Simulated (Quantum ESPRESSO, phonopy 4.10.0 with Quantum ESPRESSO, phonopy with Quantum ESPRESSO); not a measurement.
Consider CmAs, space group Fm-3m.

```cif
data_structure
_symmetry_space_group_name_H-M 'P 1'
_symmetry_Int_Tables_number 1
_cell_length_a 4.1726
_cell_length_b 4.1726
_cell_length_c 4.1726
_cell_angle_alpha 60.000
_cell_angle_beta 60.000
_cell_angle_gamma 60.000
_cell_volume 51.37
loop_
_atom_site_label
_atom_site_type_symbol
_atom_site_fract_x
_atom_site_fract_y
_atom_site_fract_z
_atom_site_occupancy
Cm1 Cm 0.50000 0.50000 0.50000 1
As2 As 0.00000 0.00000 0.00000 1
```

Method: DFT PBE, scalar-relativistic, plane waves, norm-conserving (PseudoDojo; actinides from the unnamed code's generator) pseudopotentials, collinear spin (phonopy 4.10.0 with Quantum ESPRESSO 7.5). Settings: X PBE, P PseudoDojo norm-conserving, cutoff 108 Ry, smearing width 0.01 Ry, 12×12×12 k-mesh, 1×1×1 supercell, displacement 0.03 Å, n displaced cells 2, starting moments 7.7 0 μB.

No LO-TO term; unit eigenvectors of the mass-weighted matrix.

Question: Predict the vibrational modes at Γ.

2 atoms give 6 modes, of which three are translations at zero and 3 are optical. In the optical mode the centre of mass rests, so As takes the share M(Cm)/(M(As) + M(Cm)) = 77 % of the kinetic energy. The highest mode in this list at Γ lies at 144.9 cm⁻¹.

The modes at Γ (shares of kinetic energy by element, %):

```csv
mode,frequency (cm⁻¹),Cm %,As %
1,0.0,77,23
2,0.0,77,23
3,0.0,77,23
4,144.9,23,77
5,144.9,23,77
6,144.9,23,77
```

Displacements in mode 4 (144.9 cm⁻¹), the largest set to 1:
```
Cm1  0.00  0.00 -0.30
As2  0.00  0.00  1.00
```

Measured cost: 17 min on 4 threads of Arm Neoverse V2, shared host (Quantum ESPRESSO, forces on displaced supercells, PBE, spin-polarised, CmAs, 2 atoms, k-mesh 12×12×12, supercell 1×1×1).

[Host names and launcher messages were left out of these logs when they were recorded.]

[Logs are printed without paths, hosts, clocks, repeated set-up lines and the standing remarks that a program may print on its own settings, such as how far it seeks lower states.]

[Hosts, paths, dates, database ids (printed as entryN), source tags and the programs' standing remarks are cut or masked in the printed files.]
